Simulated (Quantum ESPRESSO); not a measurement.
# Monolayer Al2O3: surface electronic structure, part 4 of 8

Wanted: the bands by layer, the work function or ionisation potential, and valence spectra of monolayer Al2O3.

Quantum ESPRESSO 7.5; DFT, PBEsol, plane waves, ultrasoft GBRV pseudopotentials, scalar-relativistic (the session's first sound run).

So far, gap on the k-mesh (eV): step 2 (the crystal that the slab is cut from) 4.77.

### Step 6. Bands by layer

The bands are solved at chosen points on the fixed potential, and their plane-wave coefficients give each state's share by layer.

bands.in reads:

```
&control
  calculation = 'bands'
  prefix = 'pes'
  outdir = './tmp'
  pseudo_dir = './pp'
  verbosity = 'high'
/
&system
  ibrav = 0
  nat = 5
  ntyp = 2
  ecutwfc = 40.0
  ecutrho = 200.0
  occupations = 'smearing'
  nbnd = 20
  smearing = 'fd'
  degauss = 0.00147
/
&electrons
  conv_thr = 5e-09
  mixing_beta = 0.3
  electron_maxstep = 120
  mixing_mode = 'local-TF'
  diago_full_acc = .true.
/
ATOMIC_SPECIES
O 15.9990 o_pbesol_v1.2.uspp.F.UPF
Al 26.9815 al_pbesol_v1.uspp.F.UPF
CELL_PARAMETERS angstrom
 2.884324830 0.000000000 0.000000000
 -1.442162410 2.497897410 0.000000000
 0.000000000 0.000000000 19.151435160
ATOMIC_POSITIONS crystal
O 0.333333330 0.666666670 0.607345220
Al 0.000000000 0.000000000 0.572262300
O 0.666666670 0.333333330 0.500000000
Al 0.000000000 0.000000000 0.427737700
O 0.333333330 0.666666670 0.392654780
K_POINTS crystal
48
 0.33333333 0.33333333 0.00000000 1
 0.31666667 0.31666667 0.00000000 1
 0.30000000 0.30000000 0.00000000 1
 0.28333333 0.28333333 0.00000000 1
 0.26666667 0.26666667 0.00000000 1
 0.25000000 0.25000000 0.00000000 1
 ! [... 40 more points ...]
 0.36666667 0.26666667 0.00000000 1
 0.35000000 0.30000000 0.00000000 1
```

Started as:

```console
OMP_NUM_THREADS=1 mpirun -n 8 pw.x -nk 8 -in bands.in > bands.out
```

Log:

```text
[banner, memory and clock lines left out]
Program PWSCF v.7.5 starts

          URL

     Atomic positions and unit cell read from directory:
     ./tmp/pes.save/

     Message from routine setup:
     using ibrav=0 with symmetry is DISCOURAGED, use correct ibrav instead

     G-vector sticks info

     bravais-lattice index     =            0
     lattice parameter (alat)  =       5.4506  a.u.
     unit-cell volume          =     931.1437 (a.u.)^3
     number of atoms/cell      =            5
     number of atomic types    =            2
     number of electrons       =        24.00
     number of Kohn-Sham states=           20
     kinetic-energy cutoff     =      40.0000  Ry
     charge density cutoff     =     200.0000  Ry
     Exchange-correlation= SLA  PW   PSX  PSC
                           (   1   4  10   8   0   0   0)

     celldm(1)=   5.450584  celldm(2)=   0.000000  celldm(3)=   0.000000
     celldm(4)=   0.000000  celldm(5)=   0.000000  celldm(6)=   0.000000

     crystal axes: (cart. coord. in units of alat)
               a(1) = (   1.000000   0.000000   0.000000 )
               a(2) = (  -0.500000   0.866025   0.000000 )
               a(3) = (   0.000000   0.000000   6.639833 )

     reciprocal axes: (cart. coord. in units 2 pi/alat)
               b(1) = (  1.000000  0.577351 -0.000000 )
               b(2) = (  0.000000  1.154701  0.000000 )
               b(3) = (  0.000000 -0.000000  0.150606 )

     PseudoPot. # 1 for O  read from file:
     ./pp/o_pbesol_v1.2.uspp.F.UPF
     Pseudo is Ultrasoft + core correction, Zval =  6.0
     Generated by new atomic code, or converted to UPF format
     Using radial grid of  737 points,  5 beta functions with:
                l(1) =   0
                l(2) =   0
                l(3) =   1
                l(4) =   1
                l(5) =   2
     Q(r) pseudized with  8 coefficients,  rinner =    0.900   0.900   0.900
                                                       0.900   0.900

     PseudoPot. # 2 for Al read from file:
     ./pp/al_pbesol_v1.uspp.F.UPF
     Pseudo is Ultrasoft + core correction, Zval =  3.0
     Generated by new atomic code, or converted to UPF format
     Using radial grid of  893 points,  3 beta functions with:
                l(1) =   0
                l(2) =   1
                l(3) =   2
     Q(r) pseudized with  8 coefficients,  rinner =    0.900   0.900   0.900
                                                       0.900   0.900

     atomic species   valence    mass     pseudopotential
     O                 6.00    15.99900     O ( 1.00)
     Al                3.00    26.98150     Al( 1.00)

     12 Sym. Ops. (no inversion) found

                                    s                        frac. trans.

      isym =  1     identity

 cryst.   s( 1) = (     1          0          0      )
                  (     0          1          0      )
                  (     0          0          1      )

 cart.    s( 1) = (  1.0000000 -0.0000000  0.0000000 )
                  (  0.0000000  1.0000000  0.0000000 )
                  (  0.0000000  0.0000000  1.0000000 )

      isym =  2     180 deg rotation - cart. axis [0,1,0]

 cryst.   s( 2) = (    -1          0          0      )
                  (     1          1          0      )
                  (     0          0         -1      )

 cart.    s( 2) = ( -1.0000000  0.0000000  0.0000000 )
                  (  0.0000000  1.0000000  0.0000000 )
                  (  0.0000000  0.0000000 -1.0000000 )

      isym =  3     120 deg rotation - cryst. axis [0,0,1]

 cryst.   s( 3) = (     0          1          0      )
                  (    -1         -1          0      )
                  (     0          0          1      )

 cart.    s( 3) = ( -0.5000000 -0.8660258  0.0000000 )
                  (  0.8660250 -0.5000000  0.0000000 )
                  (  0.0000000  0.0000000  1.0000000 )

      isym =  4     120 deg rotation - cryst. axis [0,0,-1]

 cryst.   s( 4) = (    -1         -1          0      )
                  (     1          0          0      )
                  (     0          0          1      )

 cart.    s( 4) = ( -0.5000000  0.8660258  0.0000000 )
                  ( -0.8660250 -0.5000000  0.0000000 )
                  (  0.0000000  0.0000000  1.0000000 )

      isym =  5     180 deg rotation - cryst. axis [1,-1,0]

 cryst.   s( 5) = (     0         -1          0      )
[...]
cart.    s( 5) = (  0.5000000 -0.8660258  0.0000000 )
[...]
isym =  6     180 deg rotation - cryst. axis [2,1,0]

 cryst.   s( 6) = (     1          1          0      )
[...]
cart.    s( 6) = (  0.5000000  0.8660258  0.0000000 )
[...]
isym =  7     inv. 180 deg rotation - cart. axis [0,0,1]

 cryst.   s( 7) = (     1          0          0      )
[...]
cart.    s( 7) = (  1.0000000 -0.0000000  0.0000000 )
[...]
isym =  8     inv. 180 deg rotation - cart. axis [1,0,0]

 cryst.   s( 8) = (    -1          0          0      )
[...]
cart.    s( 8) = ( -1.0000000  0.0000000  0.0000000 )
[...]
isym =  9     inv.  60 deg rotation - cryst. axis [0,0,1]

 cryst.   s( 9) = (    -1         -1          0      )
[...]
cart.    s( 9) = ( -0.5000000  0.8660258  0.0000000 )
[...]
isym = 10     inv.  60 deg rotation - cryst. axis [0,0,-1]

 cryst.   s(10) = (     0          1          0      )
[...]
cart.    s(10) = ( -0.5000000 -0.8660258  0.0000000 )
[...]
isym = 11     inv. 180 deg rotation - cryst. axis [0,1,0]

 cryst.   s(11) = (     1          1          0      )
                  (     0         -1          0      )
                  (     0          0          1      )

 cart.    s(11) = (  0.5000000  0.8660258  0.0000000 )
                  (  0.8660250 -0.5000000  0.0000000 )
                  (  0.0000000  0.0000000  1.0000000 )

      isym = 12     inv. 180 deg rotation - cryst. axis [1,1,0]

 cryst.   s(12) = (     0         -1          0      )
                  (    -1          0          0      )
                  (     0          0          1      )

 cart.    s(12) = (  0.5000000 -0.8660258  0.0000000 )
                  ( -0.8660250 -0.5000000  0.0000000 )
                  (  0.0000000  0.0000000  1.0000000 )

   Cartesian axes

     site n.     atom                  positions (alat units)
         1        O      tau(   1) = (  -0.0000000   0.5773500   4.0326708  )
         2        Al     tau(   2) = (   0.0000000   0.0000000   3.7997261  )
[...]
k(    3) = (   0.3000000   0.5196155   0.0000000), wk =   0.0416667
        k(    4) = (   0.2833333   0.4907480   0.0000000), wk =   0.0416667
        k(    5) = (   0.2666667   0.4618804   0.0000000), wk =   0.0416667
        k(    6) = (   0.2500000   0.4330129   0.0000000), wk =   0.0416667
        k(    7) = (   0.2333333   0.4041454   0.0000000), wk =   0.0416667
        k(    8) = (   0.2166667   0.3752779   0.0000000), wk =   0.0416667
        k(    9) = (   0.2000000   0.3464103   0.0000000), wk =   0.0416667
        k(   10) = (   0.1833333   0.3175428   0.0000000), wk =   0.0416667
        k(   11) = (   0.1666667   0.2886753   0.0000000), wk =   0.0416667
        k(   12) = (   0.1500000   0.2598077   0.0000000), wk =   0.0416667
        k(   13) = (   0.1333333   0.2309402   0.0000000), wk =   0.0416667
        k(   14) = (   0.1166667   0.2020727   0.0000000), wk =   0.0416667
        k(   15) = (   0.1000000   0.1732052   0.0000000), wk =   0.0416667
        k(   16) = (   0.0833333   0.1443376   0.0000000), wk =   0.0416667
[...]
cryst. coord.
[...]
k(   41) = (   0.4666667   0.0666667   0.0000000), wk =   0.0416667
        k(   42) = (   0.4500000   0.1000000   0.0000000), wk =   0.0416667
        k(   43) = (   0.4333333   0.1333333   0.0000000), wk =   0.0416667
        k(   44) = (   0.4166667   0.1666667   0.0000000), wk =   0.0416667
        k(   45) = (   0.4000000   0.2000000   0.0000000), wk =   0.0416667
        k(   46) = (   0.3833333   0.2333333   0.0000000), wk =   0.0416667
        k(   47) = (   0.3666667   0.2666667   0.0000000), wk =   0.0416667
        k(   48) = (   0.3500000   0.3000000   0.0000000), wk =   0.0416667

     Dense  grid:    44623 G-vectors     FFT dimensions: (  25,  25, 180)

     Smooth grid:    31549 G-vectors     FFT dimensions: (  24,  24, 150)

     Dynamical RAM for                 wfc:       1.21 MB

     Dynamical RAM for     wfc (w. buffer):       1.21 MB

     Dynamical RAM for           str. fact:       1.36 MB

     Dynamical RAM for           local pot:       0.00 MB

     Dynamical RAM for          nlocal pot:       3.46 MB

     Dynamical RAM for                qrad:       1.62 MB

     Dynamical RAM for          rho,v,vnew:       4.62 MB

     Dynamical RAM for           G-vectors:       2.79 MB

     Dynamical RAM for          h,s,v(r/c):       0.07 MB

     Dynamical RAM for          <psi|beta>:       0.02 MB

     Dynamical RAM for                 psi:       2.43 MB

     Dynamical RAM for                hpsi:       2.43 MB

     Dynamical RAM for                spsi:       2.43 MB

     Dynamical RAM for      wfcinit/wfcrot:       2.44 MB

     Dynamical RAM for           addusdens:       9.87 MB

     The potential is recalculated from file :
     ./tmp/pes.save/charge-density

     negative rho (up, down):  2.983E-04 0.000E+00
     Starting wfcs are   20 randomized atomic wfcs

     Band Structure Calculation
     Davidson diagonalization with overlap

     Computing kpt #:     1  of     6 on this pool

     Computing kpt #:     2  of     6 on this pool

     Computing kpt #:     3  of     6 on this pool

     Computing kpt #:     4  of     6 on this pool

     Computing kpt #:     5  of     6 on this pool

     Computing kpt #:     6  of     6 on this pool

     ethr =  2.08E-11,  avg # of iterations = 45.8

     End of band structure calculation

          k = 0.3333 0.5774 0.0000 (  3966 PWs)   bands (ev):

   -19.9032 -19.8153 -19.7772  -9.0801  -8.6297  -7.6907  -7.4997  -7.2886
    -6.3229  -4.7418  -4.5528  -3.4627   6.0228   6.0720   7.2820   9.0956
     9.1064   9.2154   9.4097   9.6185

          k = 0.3167 0.5485 0.0000 (  3962 PWs)   bands (ev):

   -19.9508 -19.7828 -19.7782  -9.0818  -8.6552  -7.6926  -7.4502  -7.2765
    -6.2782  -4.8092  -4.4920  -3.4700   5.9867   6.0790   7.2634   8.9245
     9.0459   9.2405   9.5299   9.6303

          k = 0.3000 0.5196 0.0000 (  3970 PWs)   bands (ev):

   -20.0424 -19.8008 -19.7203  -9.0737  -8.7101  -7.7241  -7.3224  -7.2030
    -6.1655  -4.9398  -4.3806  -3.4922   5.8886   6.1049   7.2246   8.6539
     8.8703   9.1785   9.6490   9.7549

          k = 0.2833 0.4907 0.0000 (  3978 PWs)   bands (ev):

   -20.1552 -19.8325 -19.6663  -9.0395  -8.7633  -7.7769  -7.1486  -7.0629
    -6.0131  -5.0897  -4.2598  -3.5293   5.7457   6.1533   7.1835   8.3448
     8.5898   9.1050   9.6189   9.9694

          k = 0.2667 0.4619 0.0000 (  3986 PWs)   bands (ev):

   -20.2853 -19.8786 -19.6208  -8.9691  -8.7950  -7.8187  -6.9523  -6.8828
    -5.8386  -5.2460  -4.1384  -3.5806   5.5730   6.2230   7.1491   8.0123
     8.2461   9.0370   9.5247   9.7917

          k = 0.2500 0.4330 0.0000 (  3983 PWs)   bands (ev):

   -20.4299 -19.9389 -19.5861  -8.8576  -8.7961  -7.8290  -6.7511  -6.6825
    -5.6528  -5.3975  -4.0200  -3.6452   5.3804   6.3062   7.1201   7.6739
     7.8780   8.9807   9.1934   9.4418

          k = 0.2333 0.4041 0.0000 (  3973 PWs)   bands (ev):

   -20.5857 -20.0124 -19.5634  -8.7646  -8.7043  -7.7974  -6.5617  -6.4742
    -5.5292  -5.4624  -3.9074  -3.7215   5.1726   6.3824   7.0685   7.3548
     7.5379   8.6686   8.9260   9.2660

          k = 0.2167 0.3753 0.0000 (  3987 PWs)   bands (ev):

   -20.7494 -20.0975 -19.5529  -8.7035  -8.5116  -7.7187  -6.4072  -6.2665
    -5.6164  -5.2727  -3.8072  -3.8027   4.9495   6.3963   6.8893   7.1100
     7.3390   8.1810   8.7284   9.0137

          k = 0.2000 0.3464 0.0000 (  3991 PWs)   bands (ev):

[...]
7.2603   7.7702   8.3705   8.9751

          k = 0.1833 0.3175 0.0000 (  3985 PWs)   bands (ev):

[...]
7.0722   7.5399   8.0669   8.8435

          k = 0.1667 0.2887 0.0000 (  3975 PWs)   bands (ev):

[...]
6.9636   7.4423   7.9017   8.6781

          k = 0.1500 0.2598 0.0000 (  3979 PWs)   bands (ev):

[...]
6.7826   7.2976   7.8908   8.6366

          k = 0.1333 0.2309 0.0000 (  3987 PWs)   bands (ev):

[...]
6.5310   7.0778   7.9063   8.6661

          k = 0.1167 0.2021 0.0000 (  4007 PWs)   bands (ev):

[...]
6.2655   6.8233   7.8207   8.7592

          k = 0.1000 0.1732 0.0000 (  4025 PWs)   bands (ev):

[...]
6.0117   6.5699   7.6582   8.7191

          k = 0.0833 0.1443 0.0000 (  4025 PWs)   bands (ev):

[...]
5.7816   6.3386   7.4817   8.6374

[...]
k = 0.4667 0.3464 0.0000 (  3936 PWs)   bands (ev):

[...]
9.0619   9.4020   9.4178  10.3317

          k = 0.4500 0.3753 0.0000 (  3942 PWs)   bands (ev):

[...]
9.1026   9.4053   9.4416  10.3418

          k = 0.4333 0.4041 0.0000 (  3956 PWs)   bands (ev):

[...]
9.1409   9.4162   9.4680  10.3353

          k = 0.4167 0.4330 0.0000 (  3960 PWs)   bands (ev):

[...]
9.1562   9.4445   9.4904  10.0993

          k = 0.4000 0.4619 0.0000 (  3954 PWs)   bands (ev):

   -20.1418 -19.8360 -19.6917  -9.2488  -8.9635  -7.6226  -7.1318  -6.8387
    -5.6600  -5.0930  -4.3042  -3.5752   5.4172   6.0021   6.7398   8.0536
     9.1370   9.4938   9.5002   9.8849

          k = 0.3833 0.4907 0.0000 (  3966 PWs)   bands (ev):

   -20.0777 -19.8139 -19.7122  -9.1765  -8.8490  -7.5861  -7.2838  -7.0868
    -5.9106  -4.9998  -4.3543  -3.5265   5.6676   6.0566   6.9791   8.3191
     9.0985   9.4890   9.5513   9.7055

          k = 0.3667 0.5196 0.0000 (  3960 PWs)   bands (ev):

   -20.0102 -19.7951 -19.7429  -9.1199  -8.7408  -7.6248  -7.3159  -7.2990
    -6.1247  -4.8997  -4.4218  -3.4913   5.8623   6.0757   7.1552   8.6089
     9.0718   9.4460   9.5588   9.5978

          k = 0.3500 0.5485 0.0000 (  3964 PWs)   bands (ev):

   -19.9441 -19.7838 -19.7821  -9.0881  -8.6597  -7.6763  -7.4466  -7.2953
    -6.2717  -4.8005  -4.5009  -3.4699   5.9831   6.0753   7.2540   8.8980
     9.0779   9.3432   9.4570   9.6184

     XML data file, pseudopotentials, collected wavefunctions

                                        0.00s GPU  (     223 calls)
```

It took 6.7 s on 8 MPI ranks of Arm Neoverse V2, shared host; 53 s of CPU time.

A(k,E), total over k along the path and E. Zero: valence-band maximum.

Ten even steps from '0' (0.0 eV⁻¹) to '9' (5.2 eV⁻¹), each cell a mean:
```
000000020001220001200000000000
000000002000000011000000000000
000000000200000200000000000000
000000000021012000000000000000
000000000001210000000000000000
000000000000000000000000000000
000000000000000000000000000000
000000000000000000000000000000
000000000000000000000000000000
000000000000000000000000000000
000000000000000000000000000000
100000011100000110000000000001
122455321234543322233222222221
322100355555555555555566432223
222012224589999643221101133222
002443533543333553333355422200
221144334310001235334433341122
014410132000000021210000014310
762012320000000002112200002477
112223212100000111210022221001
333553210122222111244000000233
222000000000000000001554454322
```
Columns: k along the path (Å⁻¹) from 0 to 3.44; rows upwards: E (eV) from -6.08 to 7.33.

A(k,E), top over k along the path and E. Zero: valence-band maximum.

Values in eV⁻¹, 12 rows by 16 columns, each cell a mean:
```
0.00 0.00 0.00 0.03 0.07 0.05 0.30 0.15 0.03 0.08 0.02 0.00 0.00 0.00 0.00 0.00
0.00 0.00 0.00 0.00 0.04 0.11 0.02 0.07 0.09 0.00 0.00 0.00 0.00 0.00 0.00 0.00
0.00 0.00 0.00 0.00 0.00 0.02 0.13 0.07 0.00 0.00 0.00 0.00 0.00 0.00 0.00 0.00
0.00 0.00 0.00 0.00 0.00 0.00 0.01 0.01 0.00 0.00 0.00 0.00 0.00 0.00 0.00 0.00
0.00 0.00 0.00 0.00 0.01 0.01 0.01 0.01 0.01 0.01 0.00 0.00 0.00 0.00 0.00 0.00
0.01 0.01 0.01 0.01 0.01 0.02 0.02 0.02 0.02 0.01 0.01 0.01 0.01 0.01 0.01 0.01
0.30 0.33 0.44 0.31 0.28 0.31 0.33 0.32 0.30 0.29 0.27 0.15 0.13 0.26 0.30 0.30
0.49 0.30 0.18 0.46 0.68 0.99 1.43 1.23 0.78 0.67 0.55 0.66 0.70 0.53 0.41 0.49
0.15 0.48 0.66 0.75 0.91 0.89 0.45 0.66 0.99 0.69 0.66 0.76 0.74 0.58 0.40 0.15
0.55 0.60 0.45 0.49 0.33 0.06 0.02 0.03 0.15 0.45 0.41 0.08 0.07 0.28 0.55 0.52
0.50 0.29 0.35 0.26 0.13 0.10 0.07 0.08 0.11 0.20 0.18 0.30 0.30 0.30 0.30 0.52
0.35 0.36 0.27 0.09 0.03 0.04 0.07 0.06 0.03 0.06 0.27 0.38 0.35 0.38 0.37 0.35
```
Columns: k along the path (Å⁻¹) from 0 to 3.44; rows upwards: E (eV) from -6.08 to 7.33.

A(k,E), middle over k along the path and E. Zero: valence-band maximum.

Ten even steps from '0' (0.00 eV⁻¹) to '9' (1.49 eV⁻¹), each cell a mean:
```
000000140000000002510000000000
000000004100000032000000000000
000000000310000310000000000000
000000000033124100000000000000
000000000001320000000000000000
000000000000000000000000000000
000000000000000000000000000000
000000000000000000000000000000
000000000000000000000000000000
000000000000000000000000000000
000000000000000000000000000000
000000001100000110000000000000
112344321246764322222111122111
111000378998789977666666421111
322014311234543310000000243223
002431221121112123332133212200
331133102310001311124433430123
013300024100000041110000014100
541011440000000004211100002565
222226322110000122420011111012
223673211122222211255000000122
443100000000000000002665566544
```
Columns: k along the path (Å⁻¹) from 0 to 3.44; rows upwards: E (eV) from -6.08 to 7.33.

Peaks of A(k,E) at the labelled points: for each region the eleven nearest the zero at most, each over 6 % of that point's highest, and the highest may be left out; weight and spread sum the levels within three half widths or 0.3 eV, so near peaks share levels. Peaks of the spectral function, the first 40 of 65 rows:

```csv
point,weight on,E (eV),A (1/eV),weight near the peak,rms spread of levels (eV)
K,total,-5.64,4.122,1,0
K,total,-5.18,4.155,1,0
K,total,-4.24,4.801,2,0.096
K,total,-4.06,5.12,3,0.164
K,total,-3.84,4.661,2,0.106
K,total,-2.88,4.065,1,0
K,total,-1.3,4.601,2,0.095
K,total,-1.12,4.607,2,0.095
K,total,-0.02,4.023,1,0
K,top,-5.64,0.644,0.151,0
K,top,-5.18,1.175,0.287,0
K,top,-4.06,2.081,0.987,0.129
K,top,-3.84,2.051,0.908,0.106
K,top,-2.88,1.308,0.321,0
K,top,-1.28,1.078,0.601,0.09
K,top,-1.12,1.69,0.601,0.09
K,top,-0.02,1.414,0.352,0
K,middle,-5.64,2.141,0.531,0
K,middle,-5.18,0.872,0.198,0
K,middle,-4.24,2.704,0.686,0.023
K,middle,-2.88,1.332,0.33,0
K,middle,-1.3,1.772,0.464,0.042
K,middle,-0.02,0.845,0.21,0
Γ,total,-5.04,3.99,1,0
Γ,total,-2.1,4.219,1,0
Γ,total,-1.5,8.733,4,0.134
Γ,total,-1.24,8.8,4,0.134
Γ,total,-0.62,8.285,2,0
Γ,total,-0.26,4.441,1,0
Γ,total,4.82,3.992,1,0
Γ,top,-5.04,0.604,0.151,0
Γ,top,-2.1,1.537,0.365,0
Γ,top,-1.5,2.938,1.598,0.132
Γ,top,-1.24,4.015,1.598,0.132
Γ,top,-0.62,1.322,0.298,0
Γ,top,-0.26,1.39,0.327,0
Γ,top,4.82,0.648,0.162,0
Γ,middle,-5.04,1.448,0.363,0
Γ,middle,-2.1,0.422,0.092,0
Γ,middle,-1.5,2.201,0.548,0.024
```

States with weight above 0.08 nearest the zero at K of the zone, within the window kept, -6.1 to 7.6 eV (levels that the program groups as degenerate share a row):

```csv
E (eV),"weight, total","weight, top","weight, middle"
-5.63,1.00,0.15,0.53
-5.18,1.00,0.29,0.20
-4.24,1.00,0.08,0.68
-4.05,1.00,0.45,0.01
-3.84,1.00,0.45,0.02
-2.87,1.00,0.32,0.33
-1.29,1.00,0.21,0.44
-1.10,1.00,0.40,0.02
-0.01,1.00,0.35,0.21
```

States with weight above 0.08 nearest the zero at Γ of the zone, within the window kept, -6.1 to 7.6 eV (levels that the program groups as degenerate share a row):

```csv
E (eV),"weight, total","weight, top","weight, middle"
-5.03,1.00,0.15,0.36
-2.09,1.00,0.36,0.09
-1.50,2.00,0.65,0.54
-1.23,2.00,0.95,0.00
-0.61,2.00,0.30,1.30
-0.25,1.00,0.33,0.23
4.83,1.00,0.16,0.51
7.30,1.00,0.43,0.06
7.51,1.00,0.33,0.19
```

States with weight above 0.08 nearest the zero at M of the zone, within the window kept, -6.1 to 7.6 eV (levels that the program groups as degenerate share a row):

```csv
E (eV),"weight, total","weight, top","weight, middle"
-6.09,1.00,0.14,0.56
-5.89,1.00,0.33,0.14
-4.45,1.00,0.36,0.22
-2.62,1.00,0.25,0.38
-2.25,1.00,0.22,0.34
-1.98,1.00,0.47,0.00
-1.03,1.00,0.22,0.52
-0.82,1.00,0.33,0.17
-0.56,1.00,0.38,0.13
```

(Part 4 of 8 ends here.)

[Logs are printed without paths, hosts, clocks, repeated set-up lines and the standing remarks that a program may print on its own settings, such as how far it seeks lower states.]

[Hosts, paths, dates, database ids (printed as entryN), source tags and the programs' standing remarks are cut or masked in the printed files.]

[Maps of the electrostatic potential energy from the unnamed code leave out the sawtooth potential of an applied field or a dipole correction, so their vacuum need not be flat; work functions include it.]
